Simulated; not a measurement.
# Vibrations at H_i in Li2TeO3 (C2/m)

Which modes are local to H_i in Li2TeO3 (C2/m), and how do they shift with mass?

Program: an electronic-structure code. Level of theory: plane-wave PAW DFT, LDA; finite-displacement force constants among the atoms nearest to a defect, the others at rest. Results are calculated unless marked as measured.

### 1. The starting structure

The cell holds 193 atoms: 64 Li, 32 Te, 96 O and 1 H. Its edges and angles: a = 16.261 Å, b = 27.316 Å, c = 21.235 Å, α = 83.1°, β = 60.2°, γ = 40.4°. It derives from Li2TeO3 (space group C2/m). Nearest the centre at fractional (0.618, 0.441, 0.559): H193 at 3.94 Å, O77 at 5.10 Å, Te65 at 5.13 Å, O124 at 5.18 Å, Te67 at 5.18 Å, Te120 at 5.22 Å, Te167 at 5.33 Å, O26 at 5.59 Å. The cell carries charge +1.

The cell's shortest repeat is 16.3 Å.

### 2. Vibrational modes, charge +1

Forces under small displacements give the force constants. A mode that lives on the defect needs only the atoms around it, at up to six displacements each.

The 6 atoms nearest to the defect's light atom are displaced in turn, the others stay at rest.

Contents of phon.qp1/input.yaml:

```yaml
crystal:
  lattice:
    - [-0.99605354, 9.51628009, 13.148413]
    - [7.42616786, 0.0, 26.287627]
    - [9.41827494, 19.03256019, -0.00919901]
  atoms:
    - { symbol: Li, position: [0.34293207426, 0.36815568298, 0.24721294538] }
    - { symbol: Li, position: [0.35619725315, 0.35931255775, 0.49669403363] }
[... 1 atom line left out ...]
    - { symbol: Li, position: [0.84995970382, 0.10909861308, 0.49808460223] }
[... 7 atom lines left out ...]
    - { symbol: Li, position: [1.02285014992, 0.45967282638, 0.40387733345] }
[... 7 atom lines left out ...]
    - { symbol: Te, position: [0.7199760467, 0.2250990055, 0.39328224619] }
[... 1 atom line left out ...]
    - { symbol: Te, position: [0.27982822813, 0.27976540023, 0.35949287442] }
[... 2 atom lines left out ...]
    - { symbol: O, position: [0.08919407938, 0.38257310039, 0.20213678943] }
    - { symbol: O, position: [0.08197600679, 0.38604324425, 0.45840919165] }
[... 17 atom lines left out ...]
    - { symbol: O, position: [0.71337719411, 0.18417197152, 0.46941579809] }
[... 3 atom lines left out ...]
    - { symbol: O, position: [0.93982885949, 0.49359360546, 0.34923675261] }
    - { symbol: Li, position: [0.34956836303, 0.35836318071, 0.74701609319] }
[... 5 atom lines left out ...]
    - { symbol: Li, position: [0.50896601938, 0.28022299933, 0.57627037509] }
[... 9 atom lines left out ...]
    - { symbol: Te, position: [0.21413524123, 0.47596565319, 0.64503851929] }
    - { symbol: Te, position: [0.21124269367, 0.4765788177, 0.8922797007] }
    - { symbol: Te, position: [0.71572996793, 0.22442316535, 0.6443185715] }
[... 9 atom lines left out ...]
    - { symbol: O, position: [0.40593047322, 0.37241667834, 0.55001285928] }
    - { symbol: O, position: [0.40155654692, 0.37174853373, 0.79877863145] }
    - { symbol: O, position: [0.90438585782, 0.12028291582, 0.55015653086] }
[... 3 atom lines left out ...]
    - { symbol: O, position: [0.56360862327, 0.25820922444, 0.64504934973] }
[... 5 atom lines left out ...]
    - { symbol: O, position: [0.21049179715, 0.43364139465, 0.71996224188] }
[... 1 atom line left out ...]
    - { symbol: O, position: [0.71037217001, 0.18366851789, 0.72086867304] }
[... 3 atom lines left out ...]
    - { symbol: O, position: [0.97378347347, 0.47466569281, 0.59348105366] }
[... 10 atom lines left out ...]
    - { symbol: Li, position: [0.49301550523, 0.71829245864, 0.42217279155] }
[... 13 atom lines left out ...]
    - { symbol: Te, position: [0.79086268819, 0.52279446942, 0.35103512141] }
[... 3 atom lines left out ...]
    - { symbol: O, position: [0.60042775307, 0.62574000966, 0.44673410796] }
[... 25 atom lines left out ...]
    - { symbol: Li, position: [0.00364394248, 0.5300046272, 0.82608312624] }
[... 2 atom lines left out ...]
    - { symbol: Li, position: [0.49325035535, 0.71287492308, 0.67357174142] }
[... 5 atom lines left out ...]
    - { symbol: Li, position: [0.65342295915, 0.63994957626, 0.49559577362] }
[... 5 atom lines left out ...]
    - { symbol: Te, position: [0.28788098988, 0.77079295031, 0.60517730344] }
[... 1 atom line left out ...]
    - { symbol: Te, position: [0.83105427744, 0.51201494993, 0.58384706732] }
[... 3 atom lines left out ...]
    - { symbol: O, position: [0.63400743881, 0.60685825422, 0.68235774548] }
[... 4 atom lines left out ...]
    - { symbol: O, position: [0.89784185927, 0.6206297551, 0.79848144267] }
    - { symbol: O, position: [0.06676552488, 0.5067080278, 0.64280731657] }
[... 5 atom lines left out ...]
    - { symbol: O, position: [0.81186743159, 0.5556397831, 0.51245914633] }
[... 5 atom lines left out ...]
    - { symbol: O, position: [0.44651028628, 0.73297172826, 0.60159545606] }
[... 3 atom lines left out ...]
    - { symbol: H, position: [0.82598968693, 0.45230752692, 0.58637505937] }
  host:
    repeats: [1, 2, 2]
    atoms:
      - { symbol: Li, position: [0.3487923, 0.71896994, 0.49351342] }
      - { symbol: Li, position: [0.3487923, 0.71896994, 0.99351342] }
      # ... 46 more atoms of the perfect host
total_charge: 1
basis:
  ecutwfc: 420
  xc_grid: 2
hamiltonian:
  xc: lda
kpoints:
  mp_grid: { grid: [1, 1, 1] }
scf:
  occupations: { method: fermi_dirac, width: 0.01 }
  max_iter: 80
output: {}
checkpoint:
  read: "../qp1.relax_smeared.run"
  write: "../phon.qp1.run"
  compress: false
  write_wavefunctions: false
  write_every: 100000
phonons:
  supercell: [1, 1, 1]
  displaced_sites: [25, 94, 166, 170, 182, 192]
```

Command:

```sh
$ dft run input.yaml --threads 4 --pin off --max-ram 15073MiB --backend cpu --events-out ev --progress --plain --runs-dir out
```

Numbers of over 12 decimals in the logs are rounded to 6 here.

Output:

```text
[... repeated set-up lines and file paths are left out, and long positions are rounded to six places ...]
Engine: dft, aarch64-unknown-linux-gnu
Pseudopotentials: kind: paw
Pseudopotential: Li, paw, valence charge 3, recommended cutoff 420 eV (normal), Li.paw
Pseudopotential: Te, paw, valence charge 16, recommended cutoff 420 eV (normal), Te.paw
Pseudopotential: O, paw, valence charge 6, recommended cutoff 420 eV (normal), O.paw
Pseudopotential: H, paw, valence charge 1, recommended cutoff 420 eV (normal), H.paw
Functional definition: SPW92
  exchange = slater_x
  correlation = pw_c
Crystal: 193 atoms, lattice volume = 4713.459 Å³
Basis set: ecut = 420 eV, 92127 PW (Γ), exchange–correlation on 240×384×288 points (8 copies of the dense FFT grid, shifted against one another)
Bands: 833, of which v1, the nominal top of the filled ones, is band 640 counted from 1 (639 counted from 0)
Symmetry: 1 space group operations
k-points: 1
Non-local potential: Li, projectors of the file, l = 0: 3, l = 1: 2, l = 2: 1
Non-local potential: Te, projectors of the file, l = 0: 2, l = 1: 2, l = 2: 2, l = 3: 2
Non-local potential: O, projectors of the file, l = 0: 2, l = 1: 2, l = 2: 1
Non-local potential: H, projectors of the file, l = 0: 2, l = 1: 1
PAW form: soft (Blöchl's): semilocal exchange-correlation on the pseudo side does not see the compensation charge
PAW frozen core: Te, regenerated for the run's functional, and the local potential with it (the file was generated under x = pbe(κ = 0.804, μ = 0.219515), c = pbe(β = 0.066725))
PAW frozen core: O, regenerated for the run's functional, and the local potential with it (the file was generated under x = pbe(κ = 0.804, μ = 0.219515), c = pbe(β = 0.066725))
PAW one-centre angular grid: Li, 110 points (default); XC on 64 Gauss nodes
PAW one-centre angular grid: Te, 590 points (default); XC on 64 Gauss nodes
PAW one-centre angular grid: O, 110 points (default); XC on 64 Gauss nodes
PAW one-centre angular grid: H, 110 points (default); XC on 64 Gauss nodes
Initial density: read from a saved state, or passed on in memory by an earlier SCF of this step, an earlier step, the calling program or the single point that the run made first
Initial wavefunctions: those read from a saved state, or passed on in memory by an earlier step or the calling program
Functional: x = slater, c = lda
iter 1 solved again at ethr=5.95e-12 eV; its pass at ethr=3.10e-3 eV (dr2=7.61e-8 eV) is discarded
SCF iter   1: F=—  HF=-284771.549673 eV  |F-HF|=—  |Δ(HF+E_count)|=         —  Δρ=1.37e-6  dr2=7.60e-8  ethr=5.95e-12  ⟨swp⟩=2.0  Hψ=2886  notcnv=0
preconditioner: auto → Resta (q_TF=auto, 2.196 Å⁻¹)  ε∞=2.5  [insulator: Δε(μ)=2.169 eV  Ē_g=12.726 eV  σ=0.010 eV  W_gap=1.00  n_scr=846 (ndim 8)  ℏωp=15.6 eV  f_vac=0.489  D(μ)=0.00/eV (n_scr^D=0)  ε∞_Penn≈2.5  vacuum switching on, ρ_ref=1.2e-2 e/Å³]
SCF iter   2: F=—  HF=-284771.549673 eV  |F-HF|=—  |Δ(HF+E_count)|=   6.00e-9  Δρ=6.67e-7  dr2=2.09e-8  ethr=5.93e-12  ⟨swp⟩=2.0  Hψ=1248  notcnv=0
SCF iter   3: F=—  HF=-284771.549673 eV  |F-HF|=—  |Δ(HF+E_count)|=   1.11e-9  Δρ=3.45e-7  dr2=5.64e-9  ethr=1.64e-12  ⟨swp⟩=2.0  Hψ=1216  notcnv=0
SCF iter   4: F=—  HF=-284771.549673 eV  |F-HF|=—  |Δ(HF+E_count)|=   1.28e-9  Δρ=2.91e-7  dr2=3.82e-9  ethr=1.00e-12  ⟨swp⟩=2.0  Hψ=1199  notcnv=0
SCF iter   5: F=—  HF=-284771.549673 eV  |F-HF|=—  |Δ(HF+E_count)|=  3.49e-10  Δρ=5.60e-8  dr2=1.54e-10  ethr=1.00e-12  ⟨swp⟩=2.0  Hψ=834  notcnv=0
SCF iter   6: F=-284771.549673 eV  HF=-284771.549673 eV  |F-HF|=2.33e-10  |Δ(HF+E_count)|=  2.33e-10  Δρ=1.38e-8  dr2=9.24e-12  ethr=1.00e-12  ⟨swp⟩=4.0  Hψ=2429  notcnv=0
SCF 1 converged in 6 iterations: F = -284771.549673 eV  dr2 = 9.24e-12
[...]
SCF 2 converged in 9 iterations: F = -284771.549610 eV  dr2 = 5.94e-12
[...]
SCF 3 converged in 4 iterations: F = -284771.549609 eV  dr2 = 3.95e-12
[...]
SCF 8 converged in 10 iterations: F = -284771.549572 eV  dr2 = 4.20e-13
[...]
SCF 9 converged in 4 iterations: F = -284771.549576 eV  dr2 = 5.86e-12
[...]
SCF 10 converged in 9 iterations: F = -284771.549654 eV  dr2 = 5.90e-13
[...]
SCF 11 converged in 4 iterations: F = -284771.549654 eV  dr2 = 1.57e-12
[...]
SCF 12 converged in 8 iterations: F = -284771.549660 eV  dr2 = 5.46e-12
[...]
SCF 13 converged in 4 iterations: F = -284771.549660 eV  dr2 = 1.68e-12
[...]
SCF 14 converged in 8 iterations: F = -284771.549648 eV  dr2 = 5.68e-12
[...]
SCF 33 converged in 4 iterations: F = -284771.549651 eV  dr2 = 2.23e-12
[...]
SCF 34 converged in 10 iterations: F = -284771.549586 eV  dr2 = 3.54e-13
[...]
SCF 35 converged in 4 iterations: F = -284771.549591 eV  dr2 = 5.21e-12
[...]
SCF 36 converged in 9 iterations: F = -284771.549637 eV  dr2 = 4.96e-12
[...]
SCF 37 converged in 4 iterations: F = -284771.549634 eV  dr2 = 2.41e-12
SCF converged after 6 iterations
Free energy (F): -284771.549673 eV
Harris-Foulkes:  -284771.549673 eV  (|F-HF|=2.33e-10)
Internal energy: -284771.549673 eV  (E = F + TS)
E sigma→0 (E₀):  -284771.549673 eV
Fermi energy:    0.636265 eV
--- Per-component energies (eV) ---
  E_band       = -22689.364665
  E_kinetic    = 24130.445478
  E_local      = -358954.813765  (includes V_loc(G=0)·N_el)
  E_nonlocal   = -7022.278678
  E_hartree    = 174500.020084
  E_xc         = -11628.146976
  E_vxc        = -13230.243594  (∫ρ·V_xc dr)
  E_paw        = -159709.340799  (= ΣΔE_a)
  E_vpaw       = -16612.744854  (= ΣTr[D̂ρ^β])
  E_aug_tail   = 0.230748  (compensation charges beyond the density's cutoff)
  E_ewald      = 53881.312613
  E_core_change = 31.021621  (= ΣΔE_core)
  E_smearing   = -0.000000  (= −TS)
  E_closure    = 0.000000  (closes the sum)
  E_deformation_potential = 7.354612  (in the stress; not in F)
  Σ components = -284771.549673   (vs F -284771.549673, Δ=0.00e0)
--- Forces (eV/Å), atoms counted from 1 ---
  atom   1  Li    -0.00016215    -0.00038227    -0.00006738
  atom   2  Li    -0.00011118    -0.00012726     0.00014044
  [... 23 atoms left out ...]
  atom  26  O      0.00012030    -0.00004032    -0.00009229
  [... 38 atoms left out ...]
  atom  65  Te     0.00002624    -0.00030879     0.00001754
  [... 1 atom left out ...]
  atom  67  Te     0.00004605    -0.00010036    -0.00004450
  [... 9 atoms left out ...]
  atom  77  O      0.00012544    -0.00000001    -0.00004411
  atom  78  O     -0.00007510     0.00009631     0.00003310
  [... 41 atoms left out ...]
  atom 120  Te    -0.00033091     0.00023247    -0.00048530
  [... 3 atoms left out ...]
  atom 124  O      0.00060873     0.00035566     0.00002751
  [... 42 atoms left out ...]
  atom 167  Te     0.00337132    -0.00028290    -0.00069676
  [... 15 atoms left out ...]
  atom 183  O     -0.00060542     0.00134007     0.00023475
  [... 9 atoms left out ...]
  atom 193  H     -0.00015103    -0.00002717     0.00104876
  max |Σ_I F_I| component: 1.14e-6 eV/Å
--- Band table (eV) ---
  k-point 0: bands = ["-42.0758", "-42.0720", "-41.8837", "-41.8775", [... 825 left out ...] "8.6995", "8.7337", "8.7448", "8.7766"]
--- Phonons: 36 displaced members + reference (amplitude 0.0025 Å, Σ member SCF iterations 236) ---
  symmetry images taken by strict's conditions (phonons.symmetry_images: auto; settled by no image being taken that strict refuses)
  force constants formed among 6 of 193 sites (O 25, O 94, Te 166, O 170, O 182, H 192); the other 187 at rest. The modes move the named sites alone.
  the frequencies, the zero-point energy and the sums are of the block with the acoustic sum rule laid on its rows. Row sums over every site: 3.4e-4 eV/Å² at the most
  transpose residual: 2.7e-4 eV/Å²
  largest component of a force at the reference: 3.4e-3 eV/Å on a named site, 2.3e-3 eV/Å on a site at rest
  frequencies among the named sites at Γ of the cell (cm⁻¹): 107.55 111.05 122.56 209.07 216.86 252.48 253.09 317.38 317.55 360.46 382.49 547.61 553.60 682.49 773.19 809.95 826.18 1959.61
  unstable modes among the named sites: 0
  frequencies as built, with no sum rule (cm⁻¹): 107.55 111.05 122.56 209.07 216.85 252.48 253.09 317.38 317.54 360.47 382.49 547.59 553.62 682.51 773.19 809.94 826.18 1959.61
  zero-point energy: 0.545726 eV/cell   skipped modes (ω ≤ 0): 0
  not written: the harmonic force-constant file, the file of eigenvectors (these modes' are written with the force constants), the density of states and the dispersion, which are of every site
```

Wall time 88 min (4 threads of Arm Neoverse V1, shared host); peak memory 9.1 GiB; 5.8 h of CPU time.

Frequencies (cm⁻¹): 108, 111, 123, 209, 217, 252, 253, 317, 318, 360, 382, 548, 554, 682, 773, 810, 826, 1960.

The highest modes, neighbours within 0.3 cm⁻¹ together, with the atoms that hold the largest share of the mass-weighted motion:

```tsv
mode (cm⁻¹)	modes	mostly on	share
1960	1	H193	0.99
826	1	2 O atoms	0.86
810	1	2 O atoms	0.93
773	1	O171	0.89
682	1	H193	0.70
554	1	O26	0.66
548	1	H193	0.89
382	1	4 O atoms	0.98
360	1	3 O atoms	0.95
317	2	4 O atoms	0.92
253	1	4 O atoms	0.99
```

Displacements in the mode at 1960 cm⁻¹, the longest set to 1:

```tsv
atom	x	y	z
H193	-0.26	0.00	-0.97
```

The same force constants with one atom's mass changed (harmonic; one of equivalent atoms and modes; a selection: the three modes with most weight on each atom were tried, and rows pass where the shift fits the atom's share). 0.113 u is the muon, whose zero-point motion makes the harmonic value poor.

```tsv
atom	mass (u)	new mass (u)	mode (cm⁻¹)	with the new mass (cm⁻¹)	old over new
H193	1.008	0.113	1960	5820	0.337
H193	1.008	2.014	1960	1392	1.407
H193	1.008	2.014	548	417	1.314
H193	1.008	3.016	1960	1143	1.714
H193	1.008	3.016	548	357	1.532
O171	15.999	17.999	773	734	1.053
O26	15.999	17.999	554	531	1.042
O26	15.999	17.999	318	305	1.040
O171	15.999	17.999	253	248	1.021
O26	15.999	17.999	252	241	1.048
O171	15.999	17.999	217	209	1.036
```

### 3. Outcome

| Property | Result |
| --- | --- |
| atoms displaced | 6 |
| highest modes | 1960, 826, 810, 773 cm⁻¹ |
| highest mode lies on | H193, share 0.99 |

What this shows: The highest mode among the displaced atoms lies at 1960 cm⁻¹, with a share of 0.99 on H193. More than 3 % above the host's highest zone-centre mode (806 cm⁻¹, from a linear-response run of the host's unit cell, which may be at another functional or a lower cutoff, so it is good to some per cent) lie 1960 cm⁻¹ (H193). A mode above the host's spectrum can't spread into the crystal, and holding atoms can only lower the highest mode, so that one is local unless the host has higher modes off the zone centre. In the relaxed cell the nearest neighbours of H193 are Te167 at 1.69 Å, O26 at 2.54 Å and O171 at 2.72 Å. Deuterium moves the 1960 cm⁻¹ mode to 1392 cm⁻¹, a ratio of 1.407 against √2 = 1.414 for a hydrogen on a fixed wall. These values are harmonic: anharmonicity lowers a free stretch of hydrogen by some per cent, and for hydrogen in a short hydrogen bond or a bridge it is much larger. Limits: harmonic modes at zero temperature, the far atoms held, one cell of 193 atoms sampled at the zone centre, and LDA's own bond lengths, which move frequencies by a few per cent.

[Logs are printed without paths, hosts, clocks, repeated set-up lines and the standing remarks that a program may print on its own settings, such as how far it seeks lower states.]

[Hosts, paths, dates, database ids (printed as entryN), source tags and the programs' standing remarks are cut or masked in the printed files.]

[For some hosts the program warned that the k-mesh of the response run may be too coarse for force constants and the static dielectric constant; such warnings are not shown here.]
